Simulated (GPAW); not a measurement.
# SnS2 (Berndtite-2T): G0W0 on several meshes in GPAW

How does the mesh move the gap of SnS2 (Berndtite-2T)?

Method: PBE and many-body steps on it, plane waves, in GPAW 26.7.0.

The database entry behind the starting cell differs from later determinations by our own check (c about 0.5 % short), so it need not match the best structure at ambient conditions.

## Step 1: The starting structure

Symmetry: P-3m1, No. 164, trigonal system. The conventional cell has a = 3.639 Å, b = 3.639 Å, c = 5.868 Å, α = 90.00°, β = 90.00°, γ = 120.00°. Nearest to Sn lie 6 S at 2.56 Å. S has 3 Sn at 2.56 Å nearest. Farther neighbours and most contacts between anions are not listed.

As a file:

```cif
data_structure
_symmetry_space_group_name_H-M 'P-3m1'
_symmetry_Int_Tables_number 164
_cell_length_a 3.6390
_cell_length_b 3.6390
_cell_length_c 5.8680
_cell_angle_alpha 90.000
_cell_angle_beta 90.000
_cell_angle_gamma 120.000
_cell_volume 67.30
loop_
_atom_site_label
_atom_site_type_symbol
_atom_site_symmetry_multiplicity
_atom_site_Wyckoff_symbol
_atom_site_fract_x
_atom_site_fract_y
_atom_site_fract_z
_atom_site_occupancy
Sn1 Sn 1 a 0.00000 0.00000 0.00000 1
S1 S 2 d 0.33333 0.66667 0.25000 1
```

The cell and positions come from the Crystallography Open Database and are kept as given unless a step says otherwise.

## Step 2: Empty states on the mesh, 6×6×4 mesh, 442 bands

This step: GPAW 26.7.0; DFT, PBE, plane waves, PAW.

The sums over transitions need many empty states on a uniform mesh; this step solves for them.

File run.py:

```python
import json
import numpy as np
from gpaw.mpi import world
from gpaw import GPAW

calc = GPAW('gs.gpw').fixed_density(kpts={'size': (6, 6, 4), 'gamma': True},
    parallel={'domain': 1, 'band': 1},
    txt='nscf.txt')
calc.diagonalize_full_hamiltonian(nbands=442)
calc.write('full.gpw', mode='all')
res = {}
kpts = calc.get_ibz_k_points()
res['kpts'] = kpts
res['eigenvalues'] = [calc.get_eigenvalues(kpt=k) for k in range(len(kpts))]
res['n_electrons'] = calc.get_number_of_electrons()

if world.rank == 0:
    with open('result.json', 'w') as f:
        json.dump(res, f, default=lambda x: x.tolist())
```

Run with:

```
$ mpirun -n 4 gpaw python run.py
```

Numbers of over 12 decimals in the logs are rounded to 6 here.

What it wrote:

```text
Diagonalizing LCAO Hamiltonian
Converting LCAO to pw mode
convergence criteria:
- Maximum integral of absolute [eigenst]ate change: 4e-08 eV^2 / valence electron
maximum number of iterations: 100

SCF iterations
|iter     |     time |      energy | eigst |  dens |
|iter:   1|  |             | +0.76 |       |
|iter:   2|  |             | -0.58 |       |
|iter:   3|  |             | -1.94 |       |
[...]
|iter:   7|  |             | -6.05 |       |
|iter:   8|  |             | -7.07 |       |
|iter:   9|  |             | -7.66c|       |
SCF steps: 9
  __  _  _
 | _ |_)|_||  |
 |__||  | ||/\| - 26.7.0

Input parameters:
  mode=PW(ecut=450.000000),
  convergence={'density': 1e-06, 'bands': -3},
  gpts=array([18, 18, 30]),
  kpts=MonkhorstPack(size=(6, 6, 4), gamma=True),
  maxiter=100,
  nbands=20,
  occupations=Occupations(name='fermi-dirac', width=0.001, fixmagmom=False),
  parallel={'domain': 1, 'band': 1},
  xc=XC(name='PBE')
Matrix size: 1466x1466
# Writing to full.gpw (mode='all')
  [... matrices ...]

timing:  # [seconds]
  Total: 13.805  # ━━━━━━━━━━━━━━━━━━━━━━━━━━━━━━━━━━━━━━━━━━━━━━━━━━━━━━━━━━
```

Wall time 19 s (4 MPI ranks of Intel Xeon Platinum 8488C (Sapphire Rapids), shared host); peak memory 1.6 GiB.

Numbers from this step:

```
gap                                                           : 1.477 eV
k of the valence top                                          : 0, 0, 0
k of the conduction bottom                                    : 0.5, 0.5, 0.25
least direct gap                                              : 1.953 eV
k points computed                                             : 24
lowest point of the top converged band, above the valence top : 187.8575 eV
```

On this mesh the gap is 1.477 eV.

## Step 3: 6×6×4

G0W0 replaces the xc potential by the self-energy, built once from these orbitals. Only a window of levels is corrected, while the sums run over the empty bands that the input names.

This step: G0W0 on PBE, plane waves, PAW.

File run.py:

```python
import json
import numpy as np
from gpaw.mpi import world
from gpaw.response.g0w0 import G0W0

gw = G0W0('full.gpw',
    filename='gw',
    kpts=[0, 22],
    bands=(11, 15),
    ecut=120,
    nbands=200,
    integrate_gamma='WS',
    ppa=True)
gw.calculate()
res = {mode: {k: v for k, v in r.items() if k != 'sigma_eskwn'}
       for mode, r in gw.all_results.items()}

if world.rank == 0:
    with open('result.json', 'w') as f:
        json.dump(res, f, default=lambda x: x.tolist())
```

Run with:

```
$ mpirun -n 4 gpaw python run.py
```

What it wrote:

```text
Using integrator: PointIntegrator
FrequencyGridDescriptor(from 0.000+0.000j to 0.000+27.211j eV, 2 points)
Nonperiodic BCs:  [False False False]
Using integrator: PointIntegrator
FrequencyGridDescriptor(from 0.000+0.000j to 0.000+27.211j eV, 2 points)
Nonperiodic BCs:  [False False False]
  ___  _ _ _
 |   || | | |
 | | || | | |
 |__ ||_____|
 |___|

BZ k-points: Symmetries present (total): 12

  [... matrices ...]
144 k-points: 6 x 6 x 4 Monkhorst-Pack grid + [1/12,1/12,1/8]
24 k-points in the irreducible part of the Brillouin zone
       k-points in crystal coordinates                weights
   0:     0.00000000    0.00000000    0.00000000          1/144
   1:     0.00000000    0.00000000    0.25000000          2/144
   2:     0.00000000    0.00000000    0.50000000          1/144
   3:     0.16666667    0.00000000   -0.25000000          6/144
   4:     0.16666667    0.00000000    0.00000000          6/144
   5:     0.16666667    0.00000000    0.25000000          6/144
   6:     0.16666667    0.00000000    0.50000000          6/144
   7:     0.33333333   -0.16666667    0.00000000          6/144
   8:     0.33333333   -0.16666667    0.25000000         12/144
   9:     0.33333333   -0.16666667    0.50000000          6/144
          ...
  23:     0.50000000    0.50000000    0.50000000          3/144

Distributing spins, k-points and bands (1 x 2 x 4) over 4 processes
Number of blocks: 1

Quasi particle states:
k-points (IBZ indices): [0, 22]
Band range: (11, 15)
  [... matrices ...]
Computational parameters:
Plane wave cut-off: 120 eV
Number of bands: 200
Coulomb cutoff: None
Broadening: 0.1 eV

fxc modes: GW
Kernel: RPA
Using Godby-Needs plasmon-pole approximation:
  Fitting energy: i*E0, E0 = 1.000 Hartree
Summing all q:

Calculating screened Coulomb potential
No Coulomb truncation
FrequencyGridDescriptor(from 0.000+0.000j to 0.000+27.211j eV, 2 points)
Removing empty qpoint cache files...

Calculating chi0 body with:
    Ground state adapter containing:
    Number of spins: 1
    Number of kpoints: 144
    Number of irreducible kpoints: 24
    Number of completely occupied states: 13
    Number of partially occupied states: 13
    Occupied states memory: 1.928101 M / cpu

    Linear response parametrization:
    q_c: [1.3877787807814457e-17, 1.3877787807814457e-17, 0.0]
    Number of frequency points: 2
    Planewave cutoff: 120.0
    Number of bands: 200
    Number of planewaves: 197
    Broadening (eta): 1e-06
    comm.size: 4
    kncomm.size: 4
    blockcomm.size: 1

    Memory estimate of potentially large arrays:
        chi0_wGG: 1.184357 M / cpu
Integrating chi0 body.

Symmetries of q_c:
    Direct symmetries (Uq -> q): 12
    Indirect symmetries (TUq -> q): 0
In total 12 allowed symmetries.

  [... matrices ...]
24 groups of equivalent kpoints. 83.333333% reduction.

Integral kind: response function
Integrating chi0 head and wings.

Symmetries of q_c:
    Direct symmetries (Uq -> q): 12
    Indirect symmetries (TUq -> q): 0
In total 12 allowed symmetries.

  [... matrices ...]
24 groups of equivalent kpoints. 83.333333% reduction.

Integral kind: response function wings

Calculating chi0 body with:
    Ground state adapter containing:
    Number of spins: 1
    Number of kpoints: 144
    Number of irreducible kpoints: 24
    Number of completely occupied states: 13
    Number of partially occupied states: 13
[... the further q-points ...]

Results:
f:      Occupation numbers
eps:     KS-eigenvalues [eV]
vxc:     KS vxc [eV]
exx:     Exact exchange [eV]
sigma:   Self-energies [eV]
dsigma:  Self-energy derivatives
Z:       Renormalization factors
qp:      QP-energies [eV]

k-point 0 (0): (0.000, 0.000, 0.000)                GW
band       f     eps     vxc     exx   sigma  dsigma       Z      qp
                                                                   GW
  11   1.000   4.410 -15.939 -18.320   1.750  -0.300   0.769   3.924
  12   1.000   4.786 -15.788 -18.448   1.947  -0.303   0.768   4.239
  13   0.000   6.766 -15.586 -11.770  -3.258  -0.248   0.801   7.213
  14   0.000   8.428 -12.204  -7.838  -4.003  -0.232   0.812   8.723

k-point 1 (22): (0.500, 0.500, 0.250)                GW
band       f     eps     vxc     exx   sigma  dsigma       Z      qp
                                                                   GW
  11   1.000   4.059 -15.023 -17.884   2.057  -0.302   0.768   3.442
  12   1.000   4.310 -15.700 -18.210   1.821  -0.300   0.769   3.780
  13   0.000   6.263 -14.352 -10.713  -3.126  -0.254   0.797   6.673
  14   0.000   9.347 -11.906  -7.410  -4.131  -0.240   0.806   9.641
```

Run time: 4.3 min. Hardware: 4 MPI ranks; peak memory 1.7 GiB.

Numbers from this step:

```
G0W0 gap on the points computed              : 2.433 eV
least direct G0W0 gap on the computed points : 2.893 eV
Z at the valence top                         : 0.7676
Z at the conduction bottom                   : 0.7975
starting gap on the mesh                     : 1.477 eV
k of the valence top                         : 0, 0, 0
k of the conduction bottom                   : 0.5, 0.5, 0.25
```

The gap on the mesh goes from 1.48 eV to 2.43 eV, a correction of +0.96 eV.

## Step 4: Empty states on the mesh, 3×3×2 mesh, 210 bands

This step: DFT, PBE, plane waves, PAW.

File run.py:

```python
import json
import numpy as np
from gpaw.mpi import world
from gpaw import GPAW

calc = GPAW('gs.gpw').fixed_density(kpts={'size': (3, 3, 2), 'gamma': True},
    parallel={'domain': 1, 'band': 1},
    txt='nscf.txt')
calc.diagonalize_full_hamiltonian(nbands=210)
calc.write('full.gpw', mode='all')
res = {}
kpts = calc.get_ibz_k_points()
res['kpts'] = kpts
res['eigenvalues'] = [calc.get_eigenvalues(kpt=k) for k in range(len(kpts))]
res['n_electrons'] = calc.get_number_of_electrons()

if world.rank == 0:
    with open('result.json', 'w') as f:
        json.dump(res, f, default=lambda x: x.tolist())
```

Run with:

```
$ mpirun -n 4 gpaw python run.py
```

What it wrote:

```text
Diagonalizing LCAO Hamiltonian
Converting LCAO to pw mode
convergence criteria:
- Maximum integral of absolute [eigenst]ate change: 4e-08 eV^2 / valence electron
maximum number of iterations: 100

SCF iterations
|iter     |     time |      energy | eigst |  dens |
|iter:   1|  |             | +0.80 |       |
|iter:   2|  |             | -0.69 |       |
|iter:   3|  |             | -2.10 |       |
|iter:   4|  |             | -3.43 |       |
|iter:   5|  |             | -4.51 |       |
|iter:   6|  |             | -5.62 |       |
|iter:   7|  |             | -6.62 |       |
|iter:   8|  |             | -7.52c|       |
SCF steps: 8
  __  _  _
 | _ |_)|_||  |
 |__||  | ||/\| - 26.7.0

Input parameters:
  mode=PW(ecut=450.000000),
  convergence={'density': 1e-06, 'bands': -3},
  gpts=array([18, 18, 30]),
  kpts=MonkhorstPack(size=(3, 3, 2), gamma=True),
  maxiter=100,
  nbands=20,
  occupations=Occupations(name='fermi-dirac', width=0.001, fixmagmom=False),
  parallel={'domain': 1, 'band': 1},
  xc=XC(name='PBE')
Matrix size: 1461x1461
# Writing to full.gpw (mode='all')
  [... matrices ...]

timing:  # [seconds]
  Total: 5.704  # ━━━━━━━━━━━━━━━━━━━━━━━━━━━━━━━━━━━━━━━━━━━━━━━━━━━━━━━━━━━
```

Run time: 12 s. Hardware: 4 MPI ranks; peak memory 1.2 GiB; 46 s of CPU time.

Numbers from this step:

* gap: 1.919 eV
* k of the valence top: 0, 0, 0
* k of the conduction bottom: 0.3333, 0, 0.5
* least direct gap: 1.980 eV
* k points computed: 6
* lowest point of the top converged band, above the valence top: 107.6415 eV

On this mesh the gap is 1.919 eV.

## Step 5: 3×3×2

This step: G0W0 on PBE, plane waves, PAW.

File run.py:

```python
import json
import numpy as np
from gpaw.mpi import world
from gpaw.response.g0w0 import G0W0

gw = G0W0('full.gpw',
    filename='gw',
    kpts=[0, 3],
    bands=(11, 15),
    ecut=120,
    nbands=200,
    integrate_gamma='WS',
    ppa=True)
gw.calculate()
res = {mode: {k: v for k, v in r.items() if k != 'sigma_eskwn'}
       for mode, r in gw.all_results.items()}

if world.rank == 0:
    with open('result.json', 'w') as f:
        json.dump(res, f, default=lambda x: x.tolist())
```

Run with:

```
$ mpirun -n 4 gpaw python run.py
```

What it wrote:

```text
Using integrator: PointIntegrator
FrequencyGridDescriptor(from 0.000+0.000j to 0.000+27.211j eV, 2 points)
Nonperiodic BCs:  [False False False]
Using integrator: PointIntegrator
FrequencyGridDescriptor(from 0.000+0.000j to 0.000+27.211j eV, 2 points)
Nonperiodic BCs:  [False False False]
  ___  _ _ _
 |   || | | |
 | | || | | |
 |__ ||_____|
 |___|

BZ k-points: Symmetries present (total): 12

  [... matrices ...]
18 k-points: 3 x 3 x 2 Monkhorst-Pack grid + [0.000000,0.000000,1/4]
6 k-points in the irreducible part of the Brillouin zone
       k-points in crystal coordinates                weights
   0:     0.00000000    0.00000000    0.00000000          1/18
   1:     0.00000000    0.00000000    0.50000000          1/18
   2:     0.33333333    0.00000000    0.00000000          6/18
   3:     0.33333333    0.00000000    0.50000000          6/18
   4:     0.33333333    0.33333333    0.00000000          2/18
   5:     0.33333333    0.33333333    0.50000000          2/18

Distributing spins, k-points and bands (1 x 2 x 4) over 4 processes
Number of blocks: 1

Quasi particle states:
k-points (IBZ indices): [0, 3]
Band range: (11, 15)
  [... matrices ...]
Computational parameters:
Plane wave cut-off: 120 eV
Number of bands: 200
Coulomb cutoff: None
Broadening: 0.1 eV

fxc modes: GW
Kernel: RPA
Using Godby-Needs plasmon-pole approximation:
  Fitting energy: i*E0, E0 = 1.000 Hartree
Summing all q:

Calculating screened Coulomb potential
No Coulomb truncation
FrequencyGridDescriptor(from 0.000+0.000j to 0.000+27.211j eV, 2 points)
Removing empty qpoint cache files...

Calculating chi0 body with:
    Ground state adapter containing:
    Number of spins: 1
    Number of kpoints: 18
    Number of irreducible kpoints: 6
    Number of completely occupied states: 13
[...]
q_c: [0.0, 0.0, 0.0]
    Number of frequency points: 2
    Planewave cutoff: 120.0
    Number of bands: 200
    Number of planewaves: 197
    Broadening (eta): 1e-06
    comm.size: 4
    kncomm.size: 4
    blockcomm.size: 1

    Memory estimate of potentially large arrays:
        chi0_wGG: 1.184357 M / cpu
Integrating chi0 body.

Symmetries of q_c:
    Direct symmetries (Uq -> q): 12
    Indirect symmetries (TUq -> q): 0
In total 12 allowed symmetries.

  [... matrices ...]
6 groups of equivalent kpoints. 66.666667% reduction.

Integral kind: response function
Integrating chi0 head and wings.

Symmetries of q_c:
    Direct symmetries (Uq -> q): 12
    Indirect symmetries (TUq -> q): 0
In total 12 allowed symmetries.

  [... matrices ...]
6 groups of equivalent kpoints. 66.666667% reduction.

Integral kind: response function wings

Calculating chi0 body with:
    Ground state adapter containing:
    Number of spins: 1
    Number of kpoints: 18
    Number of irreducible kpoints: 6
    Number of completely occupied states: 13
    Number of partially occupied states: 13
    Occupied states memory: 1.928101 M / cpu

[... the further q-points ...]

Results:
f:      Occupation numbers
eps:     KS-eigenvalues [eV]
vxc:     KS vxc [eV]
exx:     Exact exchange [eV]
sigma:   Self-energies [eV]
dsigma:  Self-energy derivatives
Z:       Renormalization factors
qp:      QP-energies [eV]

k-point 0 (0): (0.000, 0.000, 0.000)                GW
band       f     eps     vxc     exx   sigma  dsigma       Z      qp
                                                                   GW
  11   1.000   4.410 -15.939 -18.640   2.043  -0.301   0.769   3.903
  12   1.000   4.786 -15.788 -18.433   1.992  -0.302   0.768   4.285
  13   0.000   6.766 -15.586 -11.347  -3.654  -0.254   0.798   7.233
[...]
k-point 1 (3): (0.333, 0.000, 0.500)                GW
band       f     eps     vxc     exx   sigma  dsigma       Z      qp
                                                                   GW
[...]
13   0.000   6.705 -14.741 -10.794  -3.400  -0.262   0.793   7.138
  14   0.000   9.756 -12.361  -7.582  -4.377  -0.250   0.800  10.077
```

It took 28 s on 4 MPI ranks; peak memory 1.3 GiB.

Numbers from this step:

```
G0W0 gap on the points computed              : 2.853 eV
least direct G0W0 gap on the computed points : 2.948 eV
Z at the valence top                         : 0.7680
Z at the conduction bottom                   : 0.7925
starting gap on the mesh                     : 1.919 eV
k of the valence top                         : 0, 0, 0
k of the conduction bottom                   : 0.3333, 0, 0.5
```

Against G0W0 in GPAW (6×6×4 mesh, 200 bands, screening to 120 eV, Godby-Needs plasmon pole), the gap moves by +0.420 eV.

## Step 6: Side by side

Times are wall times on 4 MPI ranks of Intel Xeon Platinum 8488C (Sapphire Rapids), shared host, good to a factor of about two.

| run | mesh | bands | screening cutoff (eV) | DFT gap (eV) | gap on the mesh (eV) | direct (eV) | time |
| --- | --- | --- | --- | --- | --- | --- | --- |
| 6×6×4 | 6×6×4 | 200 | 120 | 1.477 | 2.433 | 2.893 | 4.3 min |
| 3×3×2 | 3×3×2 | 200 | 120 | 1.919 | 2.853 | 2.948 | 28 s |

## Step 7: What came out

```yaml
6x6x4: 2.433 eV
3x3x2: 2.853 eV
known_limits: not at the basis limit; no spin-orbit coupling; coarse k mesh
```

What this shows: 3×3×2: +0.420 eV against 6×6×4, +0.442 eV of it in the start. Bands and cutoff are finite, so the gap is not at the basis limit. The miss can reach some tenths of an eV and take either sign; the mesh is an error of its own. These stock PAW sets were not made for GW. In the G0W0 runs levels were corrected at 2 k points alone, so a gap called «on the mesh» is the least over those, and an edge elsewhere would be missed. The many-body steps are scalar-relativistic: spin-orbit coupling is not in them.

[Paths, hosts, dates, memory and timing lines, banners, echoed tables and standing remarks are left out of the program output.]

[Logs are printed without paths, hosts, clocks, repeated set-up lines and the standing remarks that a program may print on its own settings, such as how far it seeks lower states.]

[Runs of the session that timed out or met a known fault of the program may be left out.]

[Hosts, paths, dates, database ids (printed as entryN), source tags and the programs' standing remarks are cut or masked in the printed files.]
